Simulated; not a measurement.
# F_i (8-fold void) in NaF (Fm-3m), charge +1, part 2 of 2

How does the lattice of NaF (Fm-3m) respond to F_i (8-fold void) at charge +1, and which states lie at the filling edge? The model is a cell of 54 host atoms with 1 F put in.

Plane-wave PAW DFT, PBEsol, HSE06 and PBE0 form with 0.526 exact exchange; relaxation and single points of a defect supercell at fixed charge in a uniform background.

So far. Step 2 (Relaxation, PBEsol): Among the atoms that came to bonding distance: F2–F55 1.73 Å (from 2.00); F2–F40 1.74 Å (from 3.27).

## (3) Geometry, HSE06

Level of this step: plane-wave PAW DFT, HSE06; relaxation of all atoms of a supercell at fixed charge in a uniform background.

A change of functional changes the forces, most of all where a carrier localises, so the structure is relaxed again under HSE06.

The sampling is now the zone centre alone.

qp1.hrelax/input.yaml

```yaml
crystal:
  checkpoint: "../qp1.relax_smeared.run"
  host: checkpoint
total_charge: 1
basis:
  ecutwfc: 420
  xc_grid: 2
hamiltonian:
  xc: hse06
kpoints:
  mp_grid: { grid: [1, 1, 1] }
scf:
  occupations: { method: fermi_dirac, width: 0.01 }
  max_iter: 80
output:
  forces: true
  charged_corrections:
    epsilon: 1.9
    static_epsilon: 5.29
    defect_position: [0.25, 0.25, 0.916667]
relax:
  f_tol: 0.03
  max_steps: 40
  escape_saddle: false
checkpoint:
  read: "../qp1.relax_smeared.run"
  write: "../qp1.hrelax.run"
  compress: false
  write_wavefunctions: true
  write_every: 100000
```

Launch:

```
$ dft run input.yaml --threads 32 --pin off --max-ram 84787MiB --backend cuda --events-out ev --progress --plain --runs-dir out --max-vram 78GiB
```

Numbers of over 12 decimals in the logs are rounded to 6 here.

The log of the run:

```text
[...]
Warning: checkpoint.read: hamiltonian.xc differs: saved pbesol, current hse06; the SCF iterates under this deck's functional from the saved state
crystal.checkpoint: the structure is that of <dir>, a `relax` run, at its step 18: its result, under pbesol at a charge of 1 e; 55 atoms read, 0 with a starting moment; this deck's functional is hse06; crystal.structure_sha256 for this input is
exact exchange: scf.exx.singularity resolves to wigner_seitz, which cuts the screened interaction at the faces of the exchange supercell's Wigner-Seitz cell, so that each pair interacts once, at the shortest of its separations (the periodic images that this [...]
[...]
GPU FFT provider: cuFFT
GPU libraries: cuBLAS 13.8.1, cuFFT 12.4.0, cuSOLVER 12.3.2
[...]
Crystal: 55 atoms, lattice volume = 668.870 Å³
Basis set: ecut = 420 eV, 13107 PW (Γ), exchange–correlation on 144×144×144 points (8 copies of the dense FFT grid, shifted against one another)
Bands: 274, of which v1, the nominal top of the filled ones, is band 219 counted from 1 (218 counted from 0)
Symmetry: 1 space group operations
[...]
k-points: 1
[...]
GPU buffer pool allocated for 373248 grid points (all kernels)
[...]
iter 1 solved again at ethr=3.27e-4 eV; its pass at ethr=1.00e-1 eV (dr2=1.43e0 eV) is discarded
[...]
SCF iter   9: F=-62836.033387 eV  HF=-62836.033387 eV  |Δ(HF+E_count)|=   6.81e-7  Δρ=6.14e-6  dr2=9.19e-8  Hψ=534
SCF 1 converged in 9 iterations: F = -62836.033387 eV  dr2 = 9.19e-8
[...]
Exchange kernel: α = 0.2500, screened, ω = 0.2079 Å⁻¹, Wigner–Seitz truncation, v(0) = 847.1960 eV·Å³, q-mesh 1×1×1, nearest image of the exchange supercell L = 9.82 Å, pair-density grid 40×40×40, without the augmentation charges, whose exchange is taken in [...]
Frozen-core exchange: fock
[...]
SCF iter  10: F=-62835.130361 eV  HF=-62835.130362 eV  |Δ(HF+E_count)|=   7.11e-6  Δρ=1.85e-5  dr2=1.75e-5  Hψ=507
SCF 2 stopped early in 10 iterations: F = -62835.130361 eV  dr2 = 1.75e-5
  Residual-converged pass: ⟨swp⟩=3.0  Hψ=694  notcnv=0  max |occ|·‖R‖ = 5.8e-6 eV (tolerance 6.7e-6 eV)  dr2=1.76e-5  dr2_onsite=1.18e-7  max |Δocc| = 0.0e0
hybrid outer 1: dexx = +1.132e-1 eV, tail = 1.81e-4 eV
SCF iter   1: F=—  HF=-62835.130152 eV  |Δ(HF+E_count)|=         —  Δρ=1.01e-4  dr2=6.23e-5  Hψ=695
[...]
SCF iter   5: F=-62835.130144 eV  HF=-62835.130144 eV  |Δ(HF+E_count)|=   1.02e-7  Δρ=3.00e-6  dr2=5.37e-8  Hψ=504
SCF 3 converged in 5 iterations: F = -62835.130144 eV  dr2 = 5.37e-8
[...]
hybrid outer 2: dexx = +2.978e-6 eV, tail = 1.46e-7 eV, Δε = 3.43e-3 eV (about 1.08e-4 eV left of the loop's levels), ΔF = 1.28e-2 eV/Å (tail 1.66e-3)
relax step   1: F+E_penalty+E_count = -62835.13014475 eV  Δ(F+E_penalty+E_count) = +0.000e0 eV  max|allowed force component| = 5.476e-1 eV/Å  Δτ_max = 0.0000 Å  (24 SCF iters, accepted)
[...]
relax step   2: F+E_penalty+E_count = -62835.16890075 eV  Δ(F+E_penalty+E_count) = -3.876e-2 eV  max|allowed force component| = 2.886e-1 eV/Å  Δτ_max = 0.0290 Å  (12 SCF iters, dr2 threshold 1.87e-5 eV, accepted)
relax step   3: F+E_penalty+E_count = -62835.18170262 eV  Δ(F+E_penalty+E_count) = -1.280e-2 eV  max|allowed force component| = 6.692e-2 eV/Å  Δτ_max = 0.0313 Å  (16 SCF iters, dr2 threshold 5.21e-6 eV, accepted)
[...]
relax step   4: F+E_penalty+E_count = -62835.18219876 eV  Δ(F+E_penalty+E_count) = -4.961e-4 eV  max|allowed force component| = 7.111e-3 eV/Å  Δτ_max = 0.0060 Å  (12 SCF iters, accepted)
hybrid SCF converged: 2 outer / 12 inner (+0 warm-up), last move |dexx| = 5.68e-7 eV, tail = 8.02e-8 eV
Stability not checked: this state was not tested for a lower state beside it, because the functional holds exact exchange (a hybrid, or Hartree-Fock), whose exchange loop this test does not read (fock_operator; see scf.lower_state_search)
Free energy (F): -62835.182199 eV
[...]
Internal energy: -62835.182199 eV  (E = F + TS)
E sigma→0 (E₀):  -62835.182199 eV
Fermi energy:    0.966053 eV
[...]
--- Forces (eV/Å), atoms counted from 1 ---
  atom   1  Na    -0.00029324    -0.00055422     0.00000026
  atom   2  F     -0.00030554    -0.00005976     0.00030037
  [... 3 atoms left out ...]
  atom   6  F     -0.00020325    -0.00048376    -0.00011426
  [... 49 more lines of this table ...]
  max |Σ_I F_I| component: 1.52e-4 eV/Å
--- Charged-cell corrections in eV (Makov–Payne, q = +1.000 e, ε = 5.290) ---
[...]
E_corr1          = +0.449495  (monopole, q²α_M/2εL)
[...]
--- Band table (eV) ---
[...]
guard bands above this table: 25 of the run's 274 bands. The solve was not asked for them (output.publish_guard_bands: true or output.eigenvalues: true publishes all)
--- Relaxed structure (4 steps of the walk, 4 accepted, 0 SCFs on fresh bases) ---
  F+E_penalty+E_count = -62835.18219876 eV   max|allowed force component| = 7.111e-3 eV/Å
  atoms:
    - { symbol: Na, position: [0.005696, 0.000895, -0.012789] }
    - { symbol: F, position: [0.005085, 0.168343, 0.324976] }
    [... 3 atoms left out ...]
    - { symbol: F, position: [0.171335, 0.167961, 0.829040] }
  [... 49 more lines of this table ...]
```

Elapsed: 8.6 s, on 1 × NVIDIA GB200 with 32 threads of Arm Neoverse V2, shared host; peak memory 1.3 GiB; 27 s of CPU time.

Relaxation path:

```
step  energy less that of the first step (eV)  largest force component (eV/Å)
   1                                   0.0000                          0.5476
   2                                  -0.0388                          0.2886
   3                                  -0.0516                          0.0669
   4                                  -0.0521                          0.0071
```

The atoms that moved most (Å):

| atom | dx | dy | dz | length |
| --- | --- | --- | --- | --- |
| F55 | 0.039 | 0.000 | -0.039 | 0.055 |
| F40 | -0.038 | 0.000 | 0.038 | 0.053 |
| Na7 | -0.007 | -0.013 | 0.007 | 0.017 |
| Na21 | -0.007 | 0.013 | 0.007 | 0.017 |
| Na45 | 0.007 | -0.012 | -0.007 | 0.016 |
| Na5 | 0.007 | 0.012 | -0.007 | 0.016 |
| Na25 | -0.015 | 0.000 | -0.005 | 0.015 |
| Na19 | 0.005 | 0.000 | 0.015 | 0.015 |

The largest force component ends at 0.0071 eV/Å, within the tolerance of 0.03 eV/Å. The energy fell by 0.05 eV.

Neighbours of F55 at the end:

```
atom  distance (Å)
  F2         1.680
Na21         2.387
 Na7         2.387
Na19         2.396
Na25         2.396
 Na3         2.694
 Na9         2.694
  F6         3.214
 F32         3.214
 F20         3.214
 F12         3.214
 F24         3.224
```

## (4) Single point

This run also reports how far each state near the gap is spread.

qp1.hyb/input.yaml

```yaml
crystal:
  checkpoint: "../qp1.hrelax.run"
  host: checkpoint
total_charge: 1
basis:
  ecutwfc: 420
  xc_grid: 2
hamiltonian:
  xc: hse06
kpoints:
  mp_grid: { grid: [1, 1, 1] }
scf:
  occupations: { method: fermi_dirac, width: 0.01 }
  max_iter: 80
output:
  forces: true
  charged_corrections:
    epsilon: 1.9
    static_epsilon: 5.29
    defect_position: [0.25, 0.25, 0.916667]
  eigenvalues: true
  eigenstates: { localisation: true }
checkpoint:
  read: "../qp1.hrelax.run"
  write: "../qp1.hyb.run"
  compress: false
  write_wavefunctions: false
  write_every: 100000
```

The log of the run:

```text
[...]
Warning: the atoms were moved onto the symmetric positions of the space group found under crystal.symmetry.tolerance 1.0e-5 (fractional; [...]
Warning: checkpoint.read: the run can stay near the saved state's solution: 30 site(s) moved relative to the saved geometry (max |Δs| = 4.599e-6 fractional); [...]
[...]
GPU FFT provider: cuFFT
GPU libraries: cuBLAS 13.8.1, cuFFT 12.4.0, cuSOLVER 12.3.2
[...]
Crystal: 55 atoms, lattice volume = 668.870 Å³
Basis set: ecut = 420 eV, 13107 PW (Γ), exchange–correlation on 144×144×144 points (8 copies of the dense FFT grid, shifted against one another)
Bands: 274, of which v1, the nominal top of the filled ones, is band 219 counted from 1 (218 counted from 0)
Symmetry: 4 space group operations
[...]
k-points: 1
[...]
GPU buffer pool allocated for 373248 grid points (all kernels)
[...]
SCF iter   1: F=—  HF=-62835.182208 eV  |Δ(HF+E_count)|=         —  Δρ=1.07e-4  dr2=5.72e-5  Hψ=685
[...]
SCF iter   6: F=-62835.182197 eV  HF=-62835.182197 eV  |Δ(HF+E_count)|=   5.55e-9  Δρ=4.58e-7  dr2=1.75e-9  Hψ=533
SCF 3 converged in 6 iterations: F = -62835.182197 eV  dr2 = 1.75e-9
[...]
Free energy (F): -62835.182198 eV
[...]
Internal energy: -62835.182198 eV  (E = F + TS)
E sigma→0 (E₀):  -62835.182198 eV
Fermi energy:    0.966057 eV
[...]
--- Forces (eV/Å), atoms counted from 1 ---
  atom   1  Na    -0.00023911    -0.00044340     0.00001182
  atom   2  F     -0.00028507     0.00000000     0.00028507
  [... 3 atoms left out ...]
  atom   6  F     -0.00037056    -0.00048934    -0.00002211
  [... 49 more lines of this table ...]
  max |Σ_I F_I| component: 2.91e-5 eV/Å
--- Charged-cell corrections in eV (Makov–Payne, q = +1.000 e, ε = 1.900 of the electrons, 5.290 with the ions) ---
[...]
E_corr1          = +1.251489  (monopole, q²α_M/2εL)
  F Makov-Payne    = n/a  (the rows are of the electrons' constant alone; dft place-levels tells what screens the charge)
[...]
--- Band table (eV) ---
[...]
```

It took 5 s on 1 × NVIDIA GB200 with 32 threads; peak memory 1.6 GiB.

From eigenstates.tsv, first k-point; energies on the run's zero. The participation number counts the atoms that a state is spread over, of 55; bands count from 0.

| spin | band | energy (eV) | occupation | participation | largest share on | share |
| --- | --- | --- | --- | --- | --- | --- |
| both | 213 | -0.574 | 2.00 | 11.8 | F10 | 0.16 |
| both | 214 | -0.570 | 2.00 | 13.0 | F22 | 0.08 |
| both | 215 | -0.561 | 2.00 | 10.5 | F18 | 0.13 |
| both | 216 | -0.447 | 2.00 | 23.7 | F30 | 0.06 |
| both | 217 | -0.432 | 2.00 | 22.2 | F18 | 0.07 |
| both | 218 | -0.429 | 2.00 | 23.3 | F10 | 0.05 |
| both | 219 | 2.354 | 0.00 | 3.0 | F2 | 0.44 |
| both | 220 | 8.118 | 0.00 | 54.2 | Na15 | 0.02 |
| both | 221 | 10.958 | 0.00 | 34.0 | F40 | 0.07 |
| both | 222 | 10.996 | 0.00 | 30.5 | F24 | 0.09 |
| both | 223 | 10.997 | 0.00 | 39.9 | F4 | 0.03 |

Under HSE06 at the zone centre alone, the highest filled state is spread over 23 of 55 atoms, and the lowest empty one, 2.78 eV above it, is spread over 3 of 55 atoms.

## (5) Single point on the relaxed structure

The energy is taken again at one point at (¼, ¼, ¼), on the same structure.

The sampling is now one point at (¼, ¼, ¼).

qp1.hybq/input.yaml, as its differences from qp1.hyb/input.yaml of step 4:

```diff
@@ -10,3 +10,3 @@
 kpoints:
-  mp_grid: { grid: [1, 1, 1] }
+  mp_grid: { grid: [1, 1, 1], shift: [0.25, 0.25, 0.25] }
 scf:
@@ -21,6 +21,5 @@
   eigenvalues: true
-  eigenstates: { localisation: true }
 checkpoint:
   read: "../qp1.hrelax.run"
-  write: "../qp1.hyb.run"
+  write: "../qp1.hybq.run"
   compress: false
```

The log of the run:

```text
[...]
Warning: kpoints.mp_grid.shift: disabling space-group detection — at a shift other than 0 and half a step a hybrid functional's run that is held to the crystal's symmetry can end above its lowest state, and by default nothing tells of it, so the full k-mesh [...]
[...]
GPU FFT provider: cuFFT
GPU libraries: cuBLAS 13.8.1, cuFFT 12.4.0, cuSOLVER 12.3.2
[...]
Crystal: 55 atoms, lattice volume = 668.870 Å³
Basis set: ecut = 420 eV, 13107 PW (Γ), exchange–correlation on 144×144×144 points (8 copies of the dense FFT grid, shifted against one another)
Bands: 274, of which v1, the nominal top of the filled ones, is band 219 counted from 1 (218 counted from 0)
Symmetry: 1 space group operations
k-points: 1
[...]
Stability of the state it starts from, as read at its close in the unpolarized treatment: not read, because the functional holds exact exchange (a hybrid, or Hartree-Fock), whose exchange loop this test does not read (fock_operator)
[...]
hybrid outer 1: dexx = +1.059e-1 eV, tail = 1.88e-4 eV
SCF iter   1: F=—  HF=-62835.233851 eV  |Δ(HF+E_count)|=         —  Δρ=8.94e-5  dr2=3.65e-5  Hψ=709
[...]
SCF iter   6: F=-62835.233845 eV  HF=-62835.233845 eV  |Δ(HF+E_count)|=   1.27e-8  Δρ=3.31e-6  dr2=5.58e-8  Hψ=566
SCF 3 converged in 6 iterations: F = -62835.233845 eV  dr2 = 5.58e-8
[...]
SCF 4 converged in 4 iterations: F = -62835.233845 eV  dr2 = 1.66e-10
[...]
Free energy (F): -62835.233845 eV
[...]
Internal energy: -62835.233845 eV  (E = F + TS)
E sigma→0 (E₀):  -62835.233845 eV
Fermi energy:    0.953396 eV
[...]
--- Forces (eV/Å), atoms counted from 1 ---
  atom   1  Na    -0.00006902    -0.00058110     0.00006694
  atom   2  F     -0.00034308    -0.00006358     0.00034016
  [... 3 atoms left out ...]
  atom   6  F     -0.00099380    -0.00087987     0.00020823
  [... 49 more lines of this table ...]
  max |Σ_I F_I| component: 1.54e-4 eV/Å
[...]
E_corr1          = +1.251489  (monopole, q²α_M/2εL)
[...]
--- Band table (eV) ---
[...]
```

Run time: 5.3 s. Hardware: 1 × NVIDIA GB200 with 32 threads; peak memory 1.7 GiB; 14 s of CPU time.

Under HSE06 at one point at (¼, ¼, ¼) the largest force component on this structure is 0.01 eV/Å. Filled and empty levels lie 2.80 eV apart.

## (6) Single point, PBE0 form with 0.526 exact exchange

PBE0 form with 0.526 exact exchange on the same structure is run to see how far the result rests on the functional; the sampling changes too, to the zone centre alone, so differences hold both changes.

The sampling is now the zone centre alone.

qp1.hyb2/input.yaml, as its differences from qp1.hybq/input.yaml of step 5:

```diff
@@ -8,5 +8,5 @@
 hamiltonian:
-  xc: hse06
+  xc: { preset: pbe0, exx: 0.526 }
 kpoints:
-  mp_grid: { grid: [1, 1, 1], shift: [0.25, 0.25, 0.25] }
+  mp_grid: { grid: [1, 1, 1] }
 scf:
@@ -23,3 +23,3 @@
   read: "../qp1.hrelax.run"
-  write: "../qp1.hybq.run"
+  write: "../qp1.hyb2.run"
   compress: false
```

The log of the run:

```text
[...]
Warning: checkpoint.read: hamiltonian.xc differs: saved hse06, current {"exchange":"pbe","correlation":"pbe","exx":{"coeff":0.526,"omega":null}}; the SCF iterates under this deck's functional from the saved state
[...]
GPU FFT provider: cuFFT
GPU libraries: cuBLAS 13.8.1, cuFFT 12.4.0, cuSOLVER 12.3.2
[...]
Crystal: 55 atoms, lattice volume = 668.870 Å³
Basis set: ecut = 420 eV, 13107 PW (Γ), exchange–correlation on 144×144×144 points (8 copies of the dense FFT grid, shifted against one another)
Bands: 274, of which v1, the nominal top of the filled ones, is band 219 counted from 1 (218 counted from 0)
Symmetry: 4 space group operations
[...]
k-points: 1
[...]
GPU buffer pool allocated for 373248 grid points (all kernels)
[...]
SCF iter   8: F=-62835.956913 eV  HF=-62835.956930 eV  |Δ(HF+E_count)|=   6.01e-5  Δρ=5.99e-5  dr2=1.93e-5  Hψ=1008
[...]
hybrid outer 1: dexx = +1.157e0 eV, tail = 3.50e-3 eV
SCF iter   1: F=—  HF=-62851.408724 eV  |Δ(HF+E_count)|=         —  Δρ=2.08e-4  dr2=1.20e-4  Hψ=642
[...]
SCF iter   9: F=-62851.408757 eV  HF=-62851.408757 eV  |Δ(HF+E_count)|=  5.97e-10  Δρ=3.91e-7  dr2=9.87e-10 sched 1.26e-12)  Hψ=498
SCF 3 converged in 9 iterations: F = -62851.408757 eV  dr2 = 9.87e-10
[...]
SCF 4 converged in 4 iterations: F = -62851.408776 eV  dr2 = 4.25e-9
[...]
Free energy (F): -62851.408776 eV
[...]
Internal energy: -62851.408776 eV  (E = F + TS)
E sigma→0 (E₀):  -62851.408776 eV
Fermi energy:    0.205215 eV
[...]
--- Forces (eV/Å), atoms counted from 1 ---
  atom   1  Na    -0.01104394    -0.00526321     0.00291960
  atom   2  F     -0.01038005     0.00000000     0.01038005
  [... 3 atoms left out ...]
  atom   6  F     -0.00241494    -0.01200494    -0.01045652
  [... 49 more lines of this table ...]
  max |Σ_I F_I| component: 2.96e-5 eV/Å
[...]
E_corr1          = +1.251489  (monopole, q²α_M/2εL)
[...]
--- Band table (eV) ---
[...]
```

Run time: 5.4 s. Hardware: 1 × NVIDIA GB200 with 32 threads; peak memory 1.6 GiB; 12 s of CPU time.

Under PBE0 form with 0.526 exact exchange at the zone centre alone the largest force component on this structure is 0.62 eV/Å, so it isn't at rest in these settings. Filled and empty levels lie 6.87 eV apart, against 2.78 eV under HSE06 at the same k-points.

## (7) Results

```
charge                                                                 : +1
total moment                                                           : none, the run has no spin polarisation
energy gained in the first finished relaxation of this state as set up : 2.65 eV, from the start as set up
largest displacement from the places given at the start (HSE06)        : 1.96 Å, counted against the far atoms
neighbours of F55 (HSE06)                                              : F 1.68, Na 2.39, Na 2.39, Na 2.40, Na 2.40, Na 2.69, Na 2.69 Å
highest filled state at the first k-point                              : spread over 23 of 55 atoms
lowest empty state at the first k-point                                : 2.78 eV above it, spread over 3 of 55 atoms
```

**Reading.** At charge +1 the cell relaxes by 2.65 eV from its start (a figure that depends in part on that start) in its first finished relaxation; after the last one (HSE06) atoms stand up to 1.96 Å from the places given at the start; at the first k-point the highest filled state is spread over 23 of 55 atoms and the lowest empty one lies 2.78 eV above it. The energy fell by 2.654 eV from the randomly displaced start; against the sites as typed, F55 ends farthest off, by 1.86 Å, once the mean shift is taken out. F55 ends 1.86 Å from where it was put, so the defect's name tells the start alone. Under HSE06, first to last step the energy falls by 0.052 eV; the largest move, 0.05 Å, is that of F55. Fixed occupations did not converge here, and a width of 0.01 eV did. What this leaves open: sampling at the zone centre alone can move energies of charged and open-shell states by tenths of an eV or more in cells of this size; the structures are those of HSE06; force components of up to 0.62 eV/Å remain in a run at the final settings.

[Logs are printed without paths, hosts, clocks, repeated set-up lines and the standing remarks that a program may print on its own settings, such as how far it seeks lower states.]

[Hosts, paths, dates, database ids (printed as entryN), source tags and the programs' standing remarks are cut or masked in the printed files.]

[A defect's name tells the site on which it was built; relaxed atoms can leave that site.]

[For some hosts the program warned that the k-mesh of the response run may be too coarse for force constants and the static dielectric constant; such warnings are not shown here.]
